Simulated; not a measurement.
# LaSe (Fm-3m): from the cell to its phonons, part 2 of 2

Wanted: phonon frequencies of LaSe (Fm-3m) and what follows from them.

DFT PBEsol, scalar-relativistic, plane waves, PAW; PAW set soft_1.

So far. Step 3 (Tight relaxation): The forces vanish by symmetry and the pressure is 0.000 GPa, within the tolerances set. The cell now holds 27.25 Å³/atom. The relaxed cell has a = 6.019 Å (conventional setting).

## Step 4: Modes at Γ

The zone centre comes first: it holds the modes that light can see, as far as symmetry allows. No field response is asked, since the mesh shows no gap.

Input file input.yaml:

```yaml
crystal:
  lattice:
    - [0.0, 3.0092936932, 3.0092936932]
    - [3.0092936932, 0.0, 3.0092936932]
    - [3.0092936932, 3.0092936932, 0.0]
  atoms:
    - { symbol: La, position: [0.0, 0.0, 0.0] }
    - { symbol: Se, position: [0.5, 0.5, 0.5] }
kpoints:
  mp_grid: { grid: [12, 12, 12] }
hamiltonian:
  xc: pbesol
  pseudopotentials: { kind: paw, paw: { folder: soft_1 }, xc_functional: pbe }
scf:
  occupations: { method: methfessel_paxton, width: 0.2 }
output:
  eigenvalues: true
phonons:
  method: dfpt
```

Launch:

```bash
> dft run input.yaml --threads 4 --pin off --max-ram 10240MiB --backend cpu --events-out ev --progress --plain --runs-dir out
```

Numbers of over 12 decimals in the logs are rounded to 6 here.

Log:

```text
[...]
Crystal: 2 atoms, lattice volume = 54.503 Å³
Basis set: ecut = 420 eV, 1067 PW (Γ), exchange–correlation on 60×60×60 points (8 copies of the dense FFT grid, shifted against one another)
Bands: 18, of which v1, the nominal top of the filled ones, is band 14 counted from 1 (13 counted from 0)
Symmetry: 48 space group operations
k-points: 163 of 1728 (irreducible under 8 space group operations, time reversal used)
[...]
SCF iter   1: F=—  HF=-11590.998692 eV  |F-HF|=—  |Δ(HF+E_count)|=         —  Δρ=6.31e-2  dr2=4.42e0  ethr=3.10e-3  ⟨swp⟩=5.9  Hψ=45836  notcnv=0  defer=37
automatic band count: the SCF goes on with 22 bands, as 18 were too few: they end inside the smearing window of the response
[...]
SCF iter   2: F=—  HF=-11590.265325 eV  |F-HF|=—  |Δ(HF+E_count)|=   7.33e-1  S|Δr|=    0.00e0  Δρ=3.92e-2  dr2=1.75e0  ethr=3.10e-3  ⟨swp⟩=2.1  Hψ=7626  notcnv=0  defer=605
[...]
SCF iter  11: F=-11589.744098 eV  HF=-11589.744098 eV  |F-HF|=3.64e-12  |Δ(HF+E_count)|=  2.00e-11  S|Δr|=    0.00e0  Δρ=8.84e-8  dr2=4.91e-12  ethr=1.00e-12  ⟨swp⟩=12.9  Hψ=26175  notcnv=0
SCF 1 converged in 11 iterations: F = -11589.744098 eV  dr2 = 4.91e-12
[...]
DFPT response loops at Γ: preconditioner auto → Kerker (q_TF=auto, 2.427 Å⁻¹) (partly filled bands, converged f_vac=0.000); β = 1.00, the filter's whole step (`scf.mixing.beta` (0.50) is not read by the response loops under this deck's `scf.mixing.preconditioner`; to damp them name `kerker` or `kerker_dos`, under which they read `scf.mixing.beta`, and type it under 1.00, their step now; both keys bind the ground state too); Broyden in place of MSR1
SCF converged after 11 iterations
[...]
Free energy (F): -11589.744098 eV
[...]
Internal energy: -11589.745126 eV  (E = F + TS)
E sigma→0 (E₀):  -11589.744355 eV
Entropy (-TS):   0.001029 eV (0.514 meV/atom)
Fermi energy:    12.072143 eV
[...]
--- Band table (eV; the first three rows and the last of 163) ---
  k-point 0: bands = [... 10 lower, 9.1730, 9.1730, 9.1730, 12.1870, 12.1870, 12.1870, 13.1190, 13.1190, ... 12 higher]
  k-point 1: bands = [... 10 lower, 8.8737, 9.0071, 9.0071, 12.1622, 12.2854, 12.2854, 13.2822, 13.2822, ... 12 higher]
  k-point 2: bands = [... 10 lower, 8.2175, 8.6280, 8.6280, 12.1559, 12.5495, 12.5495, 13.5470, 13.5470, ... 12 higher]
  k-point 162: bands = [... 10 lower, 7.5598, 8.4113, 8.4113, 12.5466, 12.5466, 13.6710, 13.6710, 13.7356, ... 12 higher]
--- Phonons (Γ-DFPT): 2 representative perturbations + reference, on 163 of 1728 k-points (Σ response iterations 6) ---
  k mesh reduced under 8 symmetry operations, with k and −k counted as one. Each operation leaves every solved perturbation unchanged. A smaller set is not used because it would not reduce the number of displacements times k-points to solve
  ASR residual: 4.869e-5 → 0.000e0 eV/Å²; symmetrization residual: 6.898e-6 eV/Å²
  ASR residual per site (eV/Å²): 4.87e-5 5.30e-6
  Γ frequencies (cm⁻¹): 0.00 0.00 0.00 187.87 187.87 187.87
  non-analytic LO–TO correction: not included (Born effective charges unavailable; polar crystals: no LO–TO splitting at Γ)
```

Elapsed: 14 s, on 4 threads of Arm Neoverse V2, shared host; peak memory 0.91 GiB; 50 s of CPU time.

Numbers from this step:

```
sum-rule residual before enforcement                    : 4.87e-5 eV/Å²
point group                                             : m-3m
highest optical mode at the zone centre (no LO-TO term) : 187.9 cm⁻¹
lowest optical zone-centre mode                         : 187.9 cm⁻¹
```

Patterns of degenerate modes are one choice out of their space. Modes at Γ, with each element's share of the kinetic energy:

| mode | frequency (cm⁻¹) | symmetry | La % | Se % |
| --- | --- | --- | --- | --- |
| 1 | 0.0 | acoustic | 64 | 36 |
| 2 | 0.0 | acoustic | 64 | 36 |
| 3 | 0.0 | acoustic | 64 | 36 |
| 4 | 187.9 | T1u | 36 | 64 |
| 5 | 187.9 | T1u | 36 | 64 |
| 6 | 187.9 | T1u | 36 | 64 |

Displacements in mode 5 (187.9 cm⁻¹), the largest set to 1:
```
La1  0.00 -0.31 -0.57
Se2  0.00  0.55  1.00
```

Before it was imposed, the acoustic sum rule was missed by 4.9e-5 eV/Å². Small misses are needed for a sound result but don't prove that mesh and cutoff are converged. The lowest optical mode is real, 188 cm⁻¹.

## Step 5: The dispersion

Stability and thermal properties need the whole zone. Linear response on a 4×4×4 q mesh gives force constants as far as a supercell of that size would.

input.yaml: that of step 4 with these lines changed.

```diff
@@ -19 +19,8 @@
   method: dfpt
+  qmesh: [4, 4, 4]
+  temperatures: { t_max: 1000, t_step: 50 }
+  qpath:
+    path:
+      - [[0.0, 0.0, 0.0], [0.5, 0.0, 0.5], [0.625, 0.25, 0.625]]
+      - [[0.375, 0.375, 0.75], [0.0, 0.0, 0.0], [0.5, 0.5, 0.5], [0.5, 0.25, 0.75], [0.5, 0.0, 0.5]]
+    npoints: 10
```

Log:

```text
[...]
Crystal: 2 atoms, lattice volume = 54.503 Å³
Basis set: ecut = 420 eV, 1067 PW (Γ), exchange–correlation on 60×60×60 points (8 copies of the dense FFT grid, shifted against one another)
Bands: 18, of which v1, the nominal top of the filled ones, is band 14 counted from 1 (13 counted from 0)
Symmetry: 48 space group operations
k-points: 72 of 1728
[...]
SCF iter   1: F=—  HF=-11590.998670 eV  |F-HF|=—  |Δ(HF+E_count)|=         —  Δρ=6.31e-2  dr2=4.42e0  ethr=3.10e-3  ⟨swp⟩=5.8  Hψ=20272  notcnv=0  defer=15
[...]
SCF iter  11: F=-11589.744098 eV  HF=-11589.744098 eV  |F-HF|=5.46e-12  |Δ(HF+E_count)|=  1.64e-11  S|Δr|=    0.00e0  Δρ=8.87e-8  dr2=4.97e-12  ethr=1.00e-12  ⟨swp⟩=12.8  Hψ=11505  notcnv=0
SCF 1 converged in 11 iterations: F = -11589.744098 eV  dr2 = 4.97e-12
[...]
phonons: the bands overlap, so this run is a metal and interpolates without the dipole-dipole term. If the crystal is really an insulator or semiconductor, its LO-TO splitting is missing
NSCF: frozen V_eff on 72 k-points
[...]
DFPT response loops at q = (0, 0, 0) (fractional): preconditioner auto → Kerker (q_TF=auto, 2.427 Å⁻¹) (partly filled bands, converged f_vac=0.000); β = 1.00, the filter's whole step (`scf.mixing.beta` (0.50) is not read by the response loops under this deck's `scf.mixing.preconditioner`; to damp them name `kerker` or `kerker_dos`, under which they read `scf.mixing.beta`, and type it under 1.00, their step now; both keys bind the ground state too); Broyden in place of MSR1
[...]
SCF converged after 11 iterations
[...]
Free energy (F): -11589.744098 eV
[...]
Internal energy: -11589.745126 eV  (E = F + TS)
E sigma→0 (E₀):  -11589.744355 eV
Entropy (-TS):   0.001029 eV (0.514 meV/atom)
Fermi energy:    12.072143 eV
[...]
--- Band table (eV; the first three rows and the last of 72) ---
  k-point 0: bands = [... 10 lower, 9.1730, 9.1730, 9.1730, 12.1870, 12.1870, 12.1870, 13.1190, 13.1190, ... 12 higher]
  k-point 1: bands = [... 10 lower, 8.8737, 9.0071, 9.0071, 12.1622, 12.2854, 12.2854, 13.2822, 13.2822, ... 12 higher]
  k-point 2: bands = [... 10 lower, 8.2175, 8.6280, 8.6280, 12.1559, 12.5495, 12.5495, 13.5470, 13.5470, ... 12 higher]
  k-point 71: bands = [... 10 lower, 7.5598, 8.4113, 8.4113, 12.5466, 12.5466, 13.6710, 13.6710, 13.7356, ... 12 higher]
--- Phonons (Γ-DFPT): 2 representative perturbations + reference (Σ response iterations 6) ---
  ASR residual: 4.588e-5 → 0.000e0 eV/Å²; symmetrization residual: 6.563e-6 eV/Å²
  ASR residual per site (eV/Å²): 4.59e-5 4.17e-6
  Γ frequencies (cm⁻¹): 0.00 0.00 0.00 187.87 187.87 187.87
--- Phonons (arbitrary-q DFPT): 8 irreducible q on the 4×4×4 mesh ---
  q = [0.0000, 0.0000, 0.0000] (star 1, of the zone-centre solve; hermiticity 2.01e-6, symmetrization 4.17e-12): -0.00 -0.00 0.00 187.87 187.87 187.87
  q = [0.0000, 0.0000, 0.2500] (star 8, 2 solved perturbations on 936 of 1728 k-point pairs; hermiticity 4.42e-7, symmetrization 1.79e-12): 69.27 69.27 83.24 174.15 177.07 177.07
[...]
q = [0.0000, 0.2500, 0.2500] (star 6, 4 solved perturbations in 1608 linear systems a pass and spin channel, the states on 510 of 1728 k-point pairs; hermiticity 1.00e-6, symmetrization 4.74e-13): 43.56 43.56 104.59 162.25 180.97 180.97
[...]
sum rule: each row above includes the acoustic sum rule's correction from the zone centre's row sums; it moved no ω² by more than (0.30 cm⁻¹)²
  mesh force constants: q→R imaginary residual 5.53e-18; ASR residual 4.588e-5 → 0.000e0 eV/Å²; symmetrization residual 2.665e-15 eV/Å²
  interpolated dispersion: 62 rows × 6 modes
  density of states and harmonic sums: on the 20×20×20 q-mesh, interpolated from the force constants of a 4×4×4 supercell (no non-analytic term)
  largest difference from the sums on the solved wave vectors: F 1.37e-2 eV, S 1.77e-5 and C_V 4.01e-6 eV/K
  zero-point energy: 0.046794 eV/cell   skipped modes (ω ≤ 0): 3   left out of the sums: 6.25e-5 of the cell's modes: C_V's classical limit lies that fraction below 3 k_B per atom; for a crystal, a wire or a layer, F and S can be off by more, and a phonons.interpolated_qmesh denser along its periods is the remedy for the sampling
```

The job ended after 5.9 min (4 threads; peak memory 5.3 GiB).

Numbers from this step:

* sum-rule residual before enforcement: 4.59e-5 eV/Å²
* lowest frequency on the path: 0 cm⁻¹
* highest frequency on the path or at a solved wavevector: 187.9 cm⁻¹
* mean frequency: 125.8 cm⁻¹
* Debye temperature (second moment): 249 K
* logarithmic mean frequency: 115.9 cm⁻¹
* lowest mode on the q mesh (acoustic modes at Γ apart): 43.56 cm⁻¹
* zero-point energy per atom: 23.4 meV
* heat capacity at 300 K: 24.11 J/(mol atoms K)
* vibrational entropy at 300 K: 40.02 J/(mol atoms K)
* edges of the widest gap between branches, on path and mesh: 108.7, 154.9 cm⁻¹

Frequencies (cm⁻¹) solved at each irreducible wavevector; negative means imaginary. Frequencies by wavevector, by row:

| q in reciprocal lattice units | star | mode 1 | mode 2 | mode 3 | mode 4 | mode 5 | mode 6 |
| --- | --- | --- | --- | --- | --- | --- | --- |
| 0 0 0 | 1 | 0 | 0 | 0 | 187.9 | 187.9 | 187.9 |
| 0 0 0.25 | 8 | 69.3 | 69.3 | 83.2 | 174.2 | 177.1 | 177.1 |
| 0 0 -0.5 | 4 | 102.1 | 107.8 | 107.8 | 154.9 | 154.9 | 162.2 |
| 0 0.25 0.25 | 6 | 43.6 | 43.6 | 104.6 | 162.2 | 181 | 181 |
| 0 0.25 -0.5 | 24 | 81.8 | 85.5 | 87.7 | 168.4 | 169.4 | 170.2 |
| 0 0.25 -0.25 | 12 | 57.2 | 104.7 | 108.7 | 159.2 | 161.3 | 175.1 |
| 0 -0.5 -0.5 | 3 | 66.6 | 66.6 | 73.5 | 173.8 | 176.5 | 176.5 |
| 0.25 -0.5 -0.25 | 6 | 72 | 72 | 103.1 | 159.7 | 173.5 | 173.5 |

Interpolated from a 4×4×4 q mesh. Phonon branches along the path, in cm⁻¹:

| point | branch 1 | branch 2 | branch 3 | branch 4 | branch 5 | branch 6 |
| --- | --- | --- | --- | --- | --- | --- |
| Γ | 0 | 0 | 0 | 188 | 188 | 188 |
| halfway | 44 | 44 | 105 | 162 | 181 | 181 |
| X | 67 | 67 | 74 | 174 | 176 | 176 |
| halfway | 71 | 74 | 75 | 174 | 174 | 174 |
| U | 65 | 88 | 91 | 169 | 170 | 173 |
| jump to K | 65 | 88 | 91 | 169 | 170 | 173 |
| halfway | 48 | 90 | 102 | 166 | 168 | 179 |
| Γ | 0 | 0 | 0 | 188 | 188 | 188 |
| halfway | 69 | 69 | 83 | 174 | 177 | 177 |
| L | 102 | 108 | 108 | 155 | 155 | 162 |
| halfway | 83 | 85 | 108 | 159 | 168 | 168 |
| W | 72 | 72 | 103 | 160 | 174 | 174 |
| halfway | 70 | 73 | 85 | 170 | 174 | 176 |
| X | 67 | 67 | 74 | 174 | 176 | 176 |

The phonon branches as a text plot (rows in cm⁻¹):

```
    184 |*******                 ***********
    176 |   *   ********************       **            ********
    168 |    **  ***     ***    **           **     *****    **
    160 |      **          *****               **************
    153 |                                        ***
    145 |
    137 |
    129 |
    121 |
    114 |
    106 |      *            *****               ************
     98 |    ** *          *   *              **  ***       *
     90 |        *       **     **           **     **       *
     82 |   *     **    **                  **        **      *
     74 |           ****         ***                    *********
     67 |         ***** ***                **               *****
     59 |  *     *         ****   **       *
     51 |       *              **   *     *
     43 |      *                 *  *     *
     35 |    **                          *
     27 | * *                     ** *   *
     20 |  *                        **  *
     12 | *                          *  *
      4 |*                            **
         Γ           X  U|K            Γ         L        W     X
```

Tetrahedra on a 20×20×20 mesh, mean over bins of 2 cm-1. Interpolated from a 4×4×4 q mesh. Phonon density of states against wavenumber; read off at these points:

| wavenumber (cm⁻¹) | phonon density of states (1/cm⁻¹/cell) |
| --- | --- |
| 1.0 | 0 |
| 7.0 | 9.0e-5 |
| 11.0 | 3.2e-4 |
| 17.0 | 9.4e-4 |
| 21.0 | 0.0016 |
| 27.0 | 0.00297 |
| 31.0 | 0.00388 |
| 37.0 | 0.00564 |
| 41.0 | 0.00698 |
| 47.0 | 0.0098 |
| 51.0 | 0.0124 |
| 57.0 | 0.0183 |
| 61.0 | 0.0257 |
| 67.0 | 0.0497 |
| 71.0 | 0.0734 |
| 73.0 | 0.0625 |
| 77.0 | 0.0531 |
| 83.0 | 0.0465 |
| 87.0 | 0.0459 |
| 93.0 | 0.0484 |
| 97.0 | 0.0535 |
| 103.0 | 0.0878 |
| 105.0 | 0.109 |
| 107.0 | 0.0646 |
| 113.0 | 0 |
| 117.0 | 0 |
| 123.0 | 0 |
| 129.0 | 0 |
| 133.0 | 0 |
| 139.0 | 0 |
| 143.0 | 0 |
| 149.0 | 0 |
| 153.0 | 0 |
| 159.0 | 0.0718 |
| 161.0 | 0.144 |
| 163.0 | 0.136 |
| 169.0 | 0.126 |
| 173.0 | 0.220 |
| 179.0 | 0.0549 |
| 183.0 | 0.0308 |
| 189.0 | 1.0e-5 |

The partial phonon density of states has structure finer than the step of the table below, so its rows give means over 10 cm⁻¹, whole bins alone (the curve runs from -10 to 204 cm⁻¹). Peaks (cm⁻¹: height): La 73.3: 0.0439, 104.1: 0.0848, 172.6: 0.0517; Se 70.6: 0.0209, 161.9: 0.118, 172.6: 0.119.

Phonopy on the run's constants, 17x17x17 mesh, Gaussian sigma 2.0 cm-1. Interpolated from a 4×4×4 q mesh. Partial phonon density of states against wavenumber; means over each step; values in 1/cm⁻¹/cell:

| wavenumber (cm⁻¹) | La | Se |
| --- | --- | --- |
| 0 | 3.9e-5 | 2.2e-5 |
| 10 | 2.5e-4 | 1.4e-4 |
| 20 | 0.00115 | 6.5e-4 |
| 30 | 0.00233 | 0.00131 |
| 40 | 0.00446 | 0.00249 |
| 50 | 0.00777 | 0.00426 |
| 60 | 0.0171 | 0.00907 |
| 70 | 0.0391 | 0.0189 |
| 80 | 0.0364 | 0.0139 |
| 90 | 0.0375 | 0.00915 |
| 100 | 0.0611 | 0.00539 |
| 110 | 0.0270 | 5.7e-4 |
| 120 | 1.2e-6 | 0 |
| 130 | 0 | 0 |
| 140 | 0 | 0 |
| 150 | 3.8e-5 | 0.00150 |
| 160 | 0.00579 | 0.0795 |
| 170 | 0.0361 | 0.107 |
| 180 | 0.0219 | 0.0430 |
| 190 | 0.00201 | 0.00367 |

Second derivatives of the energy by pair, one row for each kind of neighbour of each atom listed. Each entry sums the pair over the periodic images of the supercell that the q mesh stands for, and in a polar crystal it holds the long-range dipole part too. Force constants by pair, by row:

| atom | neighbour | distance (Å) | third of the trace (eV/Å²) | along the pair's line (eV/Å²) |
| --- | --- | --- | --- | --- |
| La1 | itself | 0 | 6.347 | – |
| La1 | Se | 3.009 | -0.9828 | -2.613 |
| La1 | La | 4.256 | -0.0114 | -0.0225 |
| La1 | Se | 5.212 | -0.0518 | -0.1282 |
| La1 | La | 6.019 | 0.0907 | 0.2912 |
| La1 | Se | 6.729 | -0.0163 | -0.0575 |
| La1 | La | 7.371 | -0.0062 | -0.028 |
| Se2 | itself | 0 | 6.822 | – |
| Se2 | La | 3.009 | -0.9828 | -2.613 |
| Se2 | Se | 4.256 | 0.0159 | -0.0278 |
| Se2 | La | 5.212 | -0.0518 | -0.1282 |
| Se2 | Se | 6.019 | -0.0689 | -0.3006 |
| Se2 | La | 6.729 | -0.0163 | -0.0575 |
| Se2 | Se | 7.371 | 0.0025 | 0.0069 |

Harmonic thermodynamic functions per atom, from the density of states. Interpolated from a 4×4×4 q mesh. Thermodynamic functions, by row:

| T (K) | F_vib (meV/atom) | S (J/mol-atom/K) | C_V (J/mol-atom/K) |
| --- | --- | --- | --- |
| 0 | 23.4 | 0 | 0 |
| 50 | 22.55 | 5.371 | 10.29 |
| 100 | 17.06 | 15.62 | 18.83 |
| 200 | -7.42 | 30.41 | 23.13 |
| 300 | -44.22 | 40.02 | 24.11 |
| 400 | -89.48 | 47.01 | 24.47 |
| 500 | -141.1 | 52.49 | 24.64 |
| 600 | -197.9 | 56.99 | 24.73 |
| 700 | -259 | 60.8 | 24.79 |
| 800 | -323.8 | 64.12 | 24.82 |
| 900 | -391.8 | 67.04 | 24.85 |
| 1000 | -462.7 | 69.66 | 24.86 |

Harmonic mean-square displacement, third of the trace. Interpolated from a 4×4×4 q mesh. Mean square displacements, by row:

| T (K) | La1 U_eq (Å²) | Se2 U_eq (Å²) |
| --- | --- | --- |
| 0 | 0.00136 | 0.00169 |
| 100 | 0.00288 | 0.00301 |
| 300 | 0.00789 | 0.00777 |
| 600 | 0.01564 | 0.01528 |

Symmetry leaves 8 wavevectors to solve. The lowest mode among them, the acoustic zeros apart, lies at q = (0, 0.25, 0.25) and is real, 43.6 cm⁻¹.

## Step 6: Another isotope

An isotope changes the mass and not the force constants, so no new electronic calculation is needed; the shifts show which modes move this element.

The same force constants with the mass of Se changed from 78.971 to 81.917 u (phonopy, no LO-TO term). Both lists are sorted by frequency; levels can cross, so a row need not hold one and the same mode. Modes under 3 cm⁻¹ are left out. Isotope shifts, by row:

| q | rank | natural mass (cm⁻¹) | changed mass (cm⁻¹) |
| --- | --- | --- | --- |
| 0 0 0 | 4 | 187.9 | 185.7 |
| 0 0 0 | 5 | 187.9 | 185.7 |
| 0 0 0 | 6 | 187.9 | 185.7 |
| 0 0 0.25 | 1 | 69.27 | 68.91 |
| 0 0 0.25 | 2 | 69.27 | 68.91 |
| 0 0 0.25 | 3 | 83.24 | 82.84 |
| 0 0 0.25 | 4 | 174.2 | 171.8 |
| 0 0 0.25 | 5 | 177.1 | 174.8 |
| 0 0 0.25 | 6 | 177.1 | 174.8 |
| 0 0 -0.5 | 1 | 102.1 | 102.1 |
| 0 0 -0.5 | 2 | 107.8 | 107.8 |
| 0 0 -0.5 | 3 | 107.8 | 107.8 |
| 0 0 -0.5 | 4 | 154.9 | 152.1 |
| 0 0 -0.5 | 5 | 154.9 | 152.1 |
| 0 0 -0.5 | 6 | 162.2 | 159.3 |
| 0 0.25 0.25 | 1 | 43.56 | 43.26 |
| 0 0.25 0.25 | 2 | 43.56 | 43.26 |
| 0 0.25 0.25 | 3 | 104.6 | 104.6 |
| 0 0.25 0.25 | 4 | 162.2 | 159.3 |
| 0 0.25 0.25 | 5 | 181 | 178.9 |
| 0 0.25 0.25 | 6 | 181 | 178.9 |

A mode of this element alone would shift by -1.81 %. The highest zone-centre frequency without the field goes from 187.9 to 185.7 cm⁻¹ (-1.1 %). The product of the frequency ratios over all optical modes at Γ is 0.966; the product rule, (m/m′)^(3k/2) (M′/M)^(3/2) with k = 1 such atoms and M the mass of the cell, gives 0.966.

## Step 7: Outcome

```json
{"space group after relaxation (within 0.01 Å)": "Fm-3m", "volume per atom": "27.3 Å³", "electronic character": "no gap on this mesh", "highest optical mode at the zone centre (no LO-TO term)": "188 cm⁻¹", "lowest optical zone-centre mode": "188 cm⁻¹", "lowest mode on the q mesh (acoustic modes at Γ apart)": "43.6 cm⁻¹", "highest frequency on the path or at a solved wavevector": "188 cm⁻¹", "zero-point energy per atom": "23.4 meV", "heat capacity at 300 K": "24.1 J/(mol atoms K)", "vibrational entropy at 300 K": "40.0 J/(mol atoms K)", "Debye temperature (second moment)": "249 K", "imaginary modes on the 4×4×4 q mesh": "none"}
```

In words: The structure is a minimum as far as tested: no mode is imaginary at the 8 irreducible wavevectors of the 4×4×4 mesh, and the softest away from the acoustic zeros lies at 44 cm⁻¹. The optical modes at Γ form one degenerate level at 188 cm⁻¹. On the path and the mesh, the widest gap between branches runs from 109 to 155 cm⁻¹. With no gap, or one that is small against the smearing, the frequencies hang on the k mesh and the smearing, most of all near Kohn anomalies. The phonon runs are without spin polarisation, although the cell has an odd electron count. Spin-orbit coupling is left out, which can matter for the heavy elements here. The PAW files were made for PBE and serve the other functionals too. These are harmonic frequencies at zero temperature: anharmonic shifts, linewidths and thermal expansion are left out.

[Logs are printed without paths, hosts, clocks, repeated set-up lines and the standing remarks that a program may print on its own settings, such as how far it seeks lower states.]

[Hosts, paths, dates, database ids (printed as entryN), source tags and the programs' standing remarks are cut or masked in the printed files.]
